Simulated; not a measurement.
# Sensitivity of the G0W0 gap of SiO2 (Quartz)

Aim: change settings of a G0W0 run on SiO2 (Quartz) and see what moves.

Calculated with an electronic-structure code; G0W0 on PBE, plane waves, PAW; PAW set soft_1.

## (1) Set-up

Symmetry: P3_121, No. 152, trigonal system. The conventional cell has a = 4.916 Å, b = 4.916 Å, c = 5.409 Å, α = 90.00°, β = 90.00°, γ = 120.00°. Nearest to Si lie 4 O at 1.61 Å. Nearest to O lie 2 Si at 1.61 Å. Farther neighbours and most contacts between anions are not listed.

The cell and positions come from the Crystallography Open Database and are kept as given unless a step says otherwise.

## (2) The base run: 6×6×2 mesh, 257 empty bands, screening to 100 eV, PAW set soft_1 files

G0W0 replaces the xc potential by the self-energy, built once from these orbitals. Only a window of levels is corrected, while the sums run over the empty bands that the input names. This step takes PAW set soft_1 files.

input.yaml

```yaml
crystal:
  lattice:
    - [4.9158, 0.0, 0.0]
    - [-2.4579, 4.2572076799, 0.0]
    - [0.0, 0.0, 5.4091]
  atoms:
    - { symbol: Si, position: [0.5303, 0.0, 0.3333333333] }
    - { symbol: Si, position: [0.0, 0.5303, 0.6666666667] }
    - { symbol: Si, position: [0.4697, 0.4697, 0.0] }
    - { symbol: O, position: [0.1462, 0.4142, 0.881] }
    - { symbol: O, position: [0.5858, 0.732, 0.2143333333] }
    - { symbol: O, position: [0.268, 0.8538, 0.5476666667] }
    - { symbol: O, position: [0.4142, 0.1462, 0.119] }
    - { symbol: O, position: [0.732, 0.5858, 0.7856666667] }
    - { symbol: O, position: [0.8538, 0.268, 0.4523333333] }
kpoints:
  mp_grid: { grid: [6, 6, 2] }
hamiltonian:
  xc: pbe
  pseudopotentials: { kind: paw, paw: { folder: soft_1 } }
scf:
  occupations: { method: fixed }
gw:
  n_empty_bands: 257
  ecut_chi: 100
  qp_bands: [v3, c3]
  qp_kpoints: band_edges
  screening: { model: contour_deformation }
```

Launch:

```
dft run input.yaml --threads 4 --pin off --max-ram 138240MiB --backend cuda --events-out ev --progress --plain --runs-dir out --devices 1 --max-vram 26GiB
```

Numbers of over 12 decimals in the logs are rounded to 6 here.

What it wrote:

```text
GPUs: using 1 of 1 available (devices: 1).
Engine: dft, x86_64-unknown-linux-gnu
Pseudopotentials: kind: paw
Pseudopotential: Si, paw, valence charge 4, recommended cutoff 420 eV (normal), soft_1/Si.paw
Pseudopotential: O, paw, valence charge 6, recommended cutoff 420 eV (normal), soft_1/O.paw
Functional definition: PBE
  parameter kappa = 0.804
  parameter beta = 0.066725
  exchange = pbe_x(kappa = kappa, mu = beta*pi^2/3)
  correlation = pbe_c(beta = beta)
device memory: the entry about to start is reckoned to put 2.3 GiB on a device that reports 62.0 GiB free (of which the cap on the GPU budget leaves the run 26.0 GiB)
GPU FFT provider: cuFFT
GPU libraries: cuBLAS 13.8.2, cuFFT 12.4.0, cuSOLVER 12.3.4
Crystal: 9 atoms, lattice volume = 113.199 Å³
Basis set: ecut = 420 eV, 2209 PW (Γ)
Bands: 33, of which v1, the nominal top of the filled ones, is band 24 counted from 1 (23 counted from 0)
Symmetry: 6 space group operations
Space group: P3121 (ITA 152), of the structure as read, at distance tolerance 4.8e-5 Å
k-points: 14 of 72 (time reversal used)
Non-local potential: Si, projectors of the file, l = 0: 2, l = 1: 2, l = 2: 1
Non-local potential: O, projectors of the file, l = 0: 2, l = 1: 2, l = 2: 1
PAW form: soft (Blöchl's): semilocal exchange-correlation on the pseudo side does not see the compensation charge
PAW one-centre angular grid: Si, 110 points (default); XC on 64 Gauss nodes
PAW one-centre angular grid: O, 110 points (default); XC on 64 Gauss nodes
Initial density: superposition of atomic densities (chi_scale 0.1, normalization cell, long waves kept (reshape's long-wave potential 0.01 eV rms))
Initial wavefunctions: pseudopotential atomic-orbital guess
GPU buffer pool allocated for 51840 grid points (all kernels)
GPU transforms: local potential and band sums: pruned to the plane-wave sphere, on 36×36×40
Functional: x = pbe(κ = 0.804, μ = 0.219515), c = pbe(β = 0.066725)
SCF iter   1: F=—  HF=-5327.310034 eV  |F-HF|=—  |Δ(HF+E_count)|=         —  Δρ=1.35e-1  dr2=1.84e1  ethr=3.10e-3  ⟨swp⟩=5.0  Hψ=1958  notcnv=0  defer=83
preconditioner: auto → Resta (q_TF=auto, 2.365 Å⁻¹)  ε∞=2.8  [insulator: Δε(μ)=7.406 eV  Ē_g=18.274 eV  n_scr=22 (ndim 8)  ℏωp=24.2 eV  f_vac=0.003  ε∞_Penn≈2.8]
SCF iter   2: F=—  HF=-5322.203973 eV  |F-HF|=—  |Δ(HF+E_count)|=    5.11e0  Δρ=4.39e-2  dr2=9.34e-1  ethr=3.10e-3  ⟨swp⟩=3.7  Hψ=1253  notcnv=0  defer=80
SCF iter   3: F=—  HF=-5322.139274 eV  |F-HF|=—  |Δ(HF+E_count)|=   6.47e-2  Δρ=2.18e-2  dr2=2.99e-1  ethr=1.95e-3  ⟨swp⟩=2.0  Hψ=456  notcnv=0  defer=93
SCF iter   4: F=—  HF=-5322.157019 eV  |F-HF|=—  |Δ(HF+E_count)|=   1.77e-2  Δρ=1.61e-3  dr2=2.25e-3  ethr=6.23e-4  ⟨swp⟩=3.0  Hψ=793  notcnv=0  defer=94
[...]
E_xc         = -604.017256
  E_vxc        = -698.164911  (∫ρ·V_xc dr)
  E_paw        = -2519.150676  (= ΣΔE_a)
  E_vpaw       = -274.983643  (= ΣTr[D̂ρ^β])
  E_aug_tail   = 0.005007  (compensation charges beyond the density's cutoff)
  E_ewald      = -1888.974903
  E_smearing   = -0.000000  (= −TS)
  E_closure    = 0.000000  (closes the sum)
  Σ components = -5322.161663   (vs F -5322.161663, Δ=0.00e0)
--- Band table (eV; the first three rows and the last of 14) ---
  k-point 0: bands = [... 20 lower, 1.5079, 1.8205, 2.1930, 2.1930, 8.5060, 11.8294, 11.8294, 12.2834, ... 5 higher]
  k-point 1: bands = [... 20 lower, 1.3086, 2.2919, 2.2919, 2.4149, 10.4573, 10.4573, 11.5754, 12.2593, ... 5 higher]
  k-point 2: bands = [... 20 lower, 1.5086, 1.7232, 2.2459, 2.2820, 8.9302, 11.8084, 11.8687, 12.3218, ... 5 higher]
  k-point 13: bands = [... 20 lower, 1.5706, 1.7439, 1.9218, 1.9218, 11.5329, 12.3161, 12.3161, 12.6111, ... 5 higher]
--- G₀W₀: contour deformation, 5 samples at zero and on the imaginary axis and 1 off it, 72 q-points, 257 empty bands' worth ---
  eigenvalues of the whole cell's RPA ε∞ on this k-mesh (on a slab, of 1 + 4πα/V) = 2.3525, 2.3525, 2.3856; static W/v taken at q = 0 is 0.419216
  bands read: the sum over 281 bands ends inside a degenerate multiplet in 1 slot, whose members it reads at an even weight; the widest, k=1: bands 281 to 282 (counted from 1) at 1/2 each
  gw.qp_kpoints: band_edges: 13 of 14 stored k-points solved, in 1 pass; an edge of the gap read off the rows below is read off those points alone
    valence top: of the k-points left out ik 13 came nearest to being solved in a further pass, in band 24 (counted from 1, as in the quasiparticle table): it holds the edge there only if its correction is more favourable than any solved in that band by at least 0.584 eV; those differ by 0.067 eV
    conduction bottom: of the k-points left out ik 13 came nearest to being solved in a further pass, in band 25 (counted from 1, as in the quasiparticle table): it holds the edge there only if its correction is more favourable than any solved in that band by at least 3.027 eV; those differ by 0.758 eV
    ik  band        ε_KS         Σx   Σc(E_QP)       V_xc       Z   E_QP_lin       E_QP  E_QP is
     0    22      1.8205   -26.3961     4.3737   -20.3098  0.8084     0.0833     0.1080  root
     0    23      2.1930   -26.2970     4.3025   -20.3260  0.8099     0.5017     0.5245  root
     0    24      2.1930   -26.2970     4.3025   -20.3260  0.8099     0.5017     0.5245  root
     0    25      8.5060    -7.8233    -3.4024   -12.4045  0.8684     9.6917     9.6849  root
     0    26     11.8294    -6.6235    -3.8359   -11.9548  0.8594    13.3383    13.3248  root
     0    27     11.8294    -6.6235    -3.8359   -11.9548  0.8594    13.3383    13.3248  root
     1    22      2.2919   -26.7791     4.3564   -20.7860  0.8094     0.6337     0.6553  root
     1    23      2.2919   -26.7791     4.3564   -20.7860  0.8094     0.6337     0.6553  root
[...]
12    24      2.5060   -26.8465     4.3230   -20.9224  0.8102     0.8847     0.9049  root
    12    25     11.4447    -8.5240    -3.7205   -13.8449  0.8538    13.0608    13.0450  root
    12    26     11.4447    -8.5240    -3.7205   -13.8449  0.8538    13.0608    13.0450  root
    12    27     11.9297    -8.6359    -3.6576   -13.9239  0.8515    13.5769    13.5601  root
[key lines of the parts left out:]
SCF converged after 8 iterations
Free energy (F): -5322.161663 eV
Fermi energy:    2.505985 eV
```

The job ended after 14 s (1 × NVIDIA H100 80GB HBM3 (shared by 3 runs) with 4 threads of AMD EPYC 7R13 (Zen 3), shared host; peak memory 1.3 GiB; 20 s of CPU time).

This step gave:

| Quantity | Value |
| --- | --- |
| bands summed | 281 |
| RPA ε∞ on this mesh (eigenvalues) | 2.352, 2.352, 2.386 |
| plane waves in the screening matrix | 243 |
| q-points in the mesh | 72 |
| G0W0 gap on the mesh | 8.780 eV |
| k of the valence top | 0.3333, 0.3333, 0 |
| k of the conduction bottom | 0, 0, 0 |
| starting gap on the mesh | 6.000 eV |
| Z at the valence top | 0.8102 |
| Z at the conduction bottom | 0.8684 |
| least direct G0W0 gap on the computed points | 9.160 eV |

The gap on the mesh goes from 6.00 eV to 8.78 eV, a correction of +2.78 eV. Between the two edge states, bare exchange in place of the xc potential would open the gap by 10.51 eV, and correlation takes back 7.73 eV.

## (3) Variant: potentials

Other atomic data (norm-conserving) test the pseudisation: the cutoff goes from 420 to 1240 eV, with the same valence electrons.

This step: G0W0 on PBE, plane waves, norm-conserving pseudopotentials.

input.yaml, as its differences from that of step 2:

```diff
@@ -19,3 +19,3 @@
   xc: pbe
-  pseudopotentials: { kind: paw, paw: { folder: soft_1 } }
+  pseudopotentials: { kind: nc }
 scf:
```

What it wrote:

```text
GPUs: using 1 of 1 available (devices: 1).
[...]
GPU FFT provider: cuFFT
GPU libraries: cuBLAS 13.8.2, cuFFT 12.4.0, cuSOLVER 12.3.4
Crystal: 9 atoms, lattice volume = 113.199 Å³
Basis set: ecut = 1240 eV, 11221 PW (Γ)
Bands: 33, of which v1, the nominal top of the filled ones, is band 24 counted from 1 (23 counted from 0)
[... 1 set-up line as in the run before ...]
[...]
k-points: 14 of 72 (time reversal used)
[...]
GPU buffer pool allocated for 230400 grid points (all kernels)
[...]
SCF iter   1: F=—  HF=-3146.309526 eV  |F-HF|=—  |Δ(HF+E_count)|=         —  Δρ=1.39e-1  dr2=1.87e1  ethr=3.10e-3  ⟨swp⟩=5.0  Hψ=2312  notcnv=0  defer=76
[...]
SCF iter   8: F=-3140.812426 eV  HF=-3140.812426 eV  |F-HF|=1.28e-8  |Δ(HF+E_count)|=   9.09e-7  Δρ=4.60e-6  dr2=1.89e-8  ethr=2.08e-10  ⟨swp⟩=15.9  Hψ=2818  notcnv=0
SCF 1 converged in 8 iterations: F = -3140.812426 eV  dr2 = 1.89e-8
[...]
0    22      1.8369   -26.4082     4.3726   -20.3105  0.8083     0.0867     0.1118  root
     0    23      2.2049   -26.3123     4.3021   -20.3265  0.8097     0.4981     0.5213  root
     0    24      2.2049   -26.3123     4.3021   -20.3265  0.8097     0.4981     0.5213  root
     0    25      8.5269    -7.8544    -3.4058   -12.4500  0.8682     9.7236     9.7167  root
     0    26     11.8304    -6.6200    -3.8423   -11.9611  0.8593    13.3427    13.3292  root
     0    27     11.8304    -6.6200    -3.8423   -11.9611  0.8593    13.3427    13.3292  root
     1    22      2.3085   -26.7973     4.3559   -20.7904  0.8092     0.6354     0.6575  root
     1    23      2.3085   -26.7973     4.3559   -20.7904  0.8092     0.6354     0.6575  root
[...]
12    24      2.5198   -26.8649     4.3228   -20.9251  0.8100     0.8821     0.9028  root
    12    25     11.4532    -8.5458    -3.7282   -13.8809  0.8536    13.0760    13.0601  root
    12    26     11.4532    -8.5458    -3.7282   -13.8809  0.8536    13.0760    13.0601  root
    12    27     11.9442    -8.6409    -3.6674   -13.9445  0.8514    13.5973    13.5804  root
[key lines of the parts left out:]
SCF converged after 8 iterations
Free energy (F): -3140.812426 eV
Fermi energy:    2.519806 eV
```

Run time: 29 s. Hardware: 1 × NVIDIA H100 80GB HBM3 (shared by 3 runs) with 4 threads; peak memory 2.1 GiB.

The G0W0 gap on the mesh is 8.814 eV.

Against the base:

| setting | base | variant |
| --- | --- | --- |
| files | PAW set soft_1 | norm-conserving |

| quantity | variant | base |
| --- | --- | --- |
| starting gap on the mesh | 6.007 | 6.000 |
| G0W0 gap on the mesh | 8.814 | 8.780 |
| least direct G0W0 gap on the computed points | 9.195 | 9.160 |
| Z at the valence top | 0.810 | 0.810 |
| Z at the conduction bottom | 0.868 | 0.868 |

## (4) Variant: potentials

This step: G0W0 on PBE, plane waves, PAW.

input.yaml, as its differences from that of step 3:

```diff
@@ -19,3 +19,3 @@
   xc: pbe
-  pseudopotentials: { kind: nc }
+  pseudopotentials: { kind: paw, source: dft }
 scf:
```

What it wrote:

```text
GPUs: using 1 of 1 available (devices: 1).
[...]
GPU FFT provider: cuFFT
GPU libraries: cuBLAS 13.8.2, cuFFT 12.4.0, cuSOLVER 12.3.4
Crystal: 9 atoms, lattice volume = 113.199 Å³
Basis set: ecut = 930 eV, 7287 PW (Γ)
Bands: 33, of which v1, the nominal top of the filled ones, is band 24 counted from 1 (23 counted from 0)
[... 1 set-up line as in the run before ...]
[...]
k-points: 14 of 72 (time reversal used)
[...]
GPU buffer pool allocated for 230400 grid points (all kernels)
[...]
SCF iter   1: F=—  HF=-5327.215935 eV  |F-HF|=—  |Δ(HF+E_count)|=         —  Δρ=1.37e-1  dr2=1.86e1  ethr=3.10e-3  ⟨swp⟩=6.2  Hψ=2236  notcnv=0  defer=85
[...]
SCF iter   7: F=-5321.873558 eV  HF=-5321.873558 eV  |F-HF|=2.46e-7  |Δ(HF+E_count)|=   1.03e-5  Δρ=8.35e-6  dr2=7.16e-8  ethr=2.08e-10  ⟨swp⟩=17.5  Hψ=3017  notcnv=0
SCF 1 converged in 7 iterations: F = -5321.873558 eV  dr2 = 7.16e-8
[...]
0    22      1.8372   -26.3870     4.3629   -20.3009  0.8084     0.0889     0.1139  root
     0    23      2.2113   -26.2866     4.2915   -20.3156  0.8099     0.5089     0.5319  root
     0    24      2.2113   -26.2866     4.2915   -20.3156  0.8099     0.5089     0.5319  root
     0    25      8.5268    -7.8270    -3.4049   -12.4122  0.8683     9.7139     9.7071  root
     0    26     11.8414    -6.5209    -3.8563   -11.8962  0.8592    13.3743    13.3604  root
     0    27     11.8414    -6.5209    -3.8563   -11.8962  0.8592    13.3743    13.3604  root
     1    22      2.3098   -26.7771     4.3461   -20.7796  0.8094     0.6364     0.6584  root
     1    23      2.3098   -26.7771     4.3461   -20.7796  0.8094     0.6364     0.6584  root
[...]
12    24      2.5247   -26.8423     4.3122   -20.9151  0.8102     0.8892     0.9098  root
    12    25     11.4629    -8.5016    -3.7314   -13.8360  0.8537    13.0818    13.0659  root
    12    26     11.4629    -8.5016    -3.7314   -13.8360  0.8537    13.0818    13.0659  root
    12    27     11.9432    -8.5921    -3.6716   -13.9034  0.8514    13.5999    13.5829  root
[key lines of the parts left out:]
SCF converged after 7 iterations
Free energy (F): -5321.873558 eV
Fermi energy:    2.524742 eV
```

It took 25 s on 1 × NVIDIA H100 80GB HBM3 (shared by 3 runs) with 4 threads; peak memory 1.8 GiB.

The G0W0 gap on the mesh is 8.797 eV.

Against the base:

```csv
setting,base,variant
files,PAW set soft_1,hard PAW
```

```
                                    quantity  variant   base
                    starting gap on the mesh    6.002  6.000
                        G0W0 gap on the mesh    8.797  8.780
least direct G0W0 gap on the computed points    9.175  9.160
                        Z at the valence top    0.810  0.810
                  Z at the conduction bottom    0.868  0.868
```

## (5) Variant: frequency model

A plasmon pole stands in for the full frequency dependence of the screening; this run shows what that costs in accuracy.

This step: G0W0 on PBE, plane waves, PAW; PAW set soft_1.

input.yaml, as its differences from that of step 4:

```diff
@@ -19,3 +19,3 @@
   xc: pbe
-  pseudopotentials: { kind: paw, source: dft }
+  pseudopotentials: { kind: paw, paw: { folder: soft_1 } }
 scf:
@@ -27,2 +27,2 @@
   qp_kpoints: band_edges
-  screening: { model: contour_deformation }
+  screening: { model: godby_needs }
```

What it wrote:

```text
GPUs: using 1 of 1 available (devices: 1).
[...]
GPU FFT provider: cuFFT
GPU libraries: cuBLAS 13.8.2, cuFFT 12.4.0, cuSOLVER 12.3.4
Crystal: 9 atoms, lattice volume = 113.199 Å³
Basis set: ecut = 420 eV, 2209 PW (Γ)
Bands: 33, of which v1, the nominal top of the filled ones, is band 24 counted from 1 (23 counted from 0)
[... 1 set-up line as in the run before ...]
[...]
k-points: 14 of 72 (time reversal used)
[...]
GPU buffer pool allocated for 51840 grid points (all kernels)
[...]
SCF iter   1: F=—  HF=-5327.310034 eV  |F-HF|=—  |Δ(HF+E_count)|=         —  Δρ=1.35e-1  dr2=1.84e1  ethr=3.10e-3  ⟨swp⟩=5.0  Hψ=1958  notcnv=0  defer=83
[...]
SCF iter   8: F=-5322.161663 eV  HF=-5322.161663 eV  |F-HF|=9.37e-9  |Δ(HF+E_count)|=   4.56e-7  Δρ=2.27e-6  dr2=6.07e-9  ethr=2.08e-10  ⟨swp⟩=13.8  Hψ=2492  notcnv=0
SCF 1 converged in 8 iterations: F = -5322.161663 eV  dr2 = 6.07e-9
[...]
0    22      1.8205   -26.3961     4.3907   -20.3098  0.8165     0.1085     0.1249  root
     0    23      2.1930   -26.2970     4.3236   -20.3260  0.8174     0.5304     0.5455  root
     0    24      2.1930   -26.2970     4.3236   -20.3260  0.8174     0.5304     0.5455  root
     0    25      8.5060    -7.8233    -3.3931   -12.4045  0.8713     9.6993     9.6942  root
     0    26     11.8294    -6.6235    -3.8069   -11.9548  0.8648    13.3640    13.3538  root
     0    27     11.8294    -6.6235    -3.8069   -11.9548  0.8648    13.3640    13.3538  root
     1    22      2.2919   -26.7791     4.3799   -20.7860  0.8166     0.6643     0.6788  root
     1    23      2.2919   -26.7791     4.3799   -20.7860  0.8166     0.6643     0.6788  root
[...]
12    24      2.5060   -26.8465     4.3494   -20.9224  0.8170     0.9178     0.9313  root
    12    25     11.4447    -8.5240    -3.6933   -13.8449  0.8592    13.0834    13.0722  root
    12    26     11.4447    -8.5240    -3.6933   -13.8449  0.8592    13.0834    13.0722  root
    12    27     11.9297    -8.6359    -3.6280   -13.9239  0.8573    13.6015    13.5898  root
[key lines of the parts left out:]
SCF converged after 8 iterations
Free energy (F): -5322.161663 eV
Fermi energy:    2.505985 eV
```

Wall time 24 s (1 × NVIDIA H100 80GB HBM3 (shared by 3 runs) with 4 threads); peak memory 1.8 GiB.

The G0W0 gap on the mesh is 8.763 eV.

Against the base:

```
        setting                 base       variant
frequency model  contour deformation  plasmon pole
```

```csv
quantity,variant,base
starting gap on the mesh,6.000,6.000
G0W0 gap on the mesh,8.763,8.780
least direct G0W0 gap on the computed points,9.149,9.160
Z at the valence top,0.817,0.810
Z at the conduction bottom,0.871,0.868
```

## (6) Results

```
base            : 8.78 eV, 14 s
potentials      : 8.81 eV, 29 s
potentials      : 8.80 eV, 25 s
frequency model : 8.76 eV, 24 s
```

Potentials: the gap moves by +0.03 eV and the time by a factor of 2.1 (the plane-wave cutoff goes from 420 to 1240 eV). Potentials: the gap moves by +0.02 eV (the plane-wave cutoff goes from 420 to 930 eV). Frequency model: the gap moves by −0.02 eV. All runs here use a coarse mesh and modest cutoffs; they test settings and are not final values. The 6×6×2 mesh is coarse for this cell (its supercell is 11 Å along the shortest edge). The RPA ε∞ on it, from the PBE start, is 2.35 and 2.39; such meshes misread the long-range screening, most where the gap is narrow.

[Paths, hosts, dates, memory and timing lines, banners, echoed tables and standing remarks are left out of the program output.]

[Logs are printed without paths, hosts, clocks, repeated set-up lines and the standing remarks that a program may print on its own settings, such as how far it seeks lower states.]

[Runs of the session that timed out or met a known fault of the program may be left out.]

[Cells called generated may have been cut or substituted from an entry of the Crystallography Open Database or the Materials Project.]

[Hosts, paths, dates, database ids (printed as entryN), source tags and the programs' standing remarks are cut or masked in the printed files.]
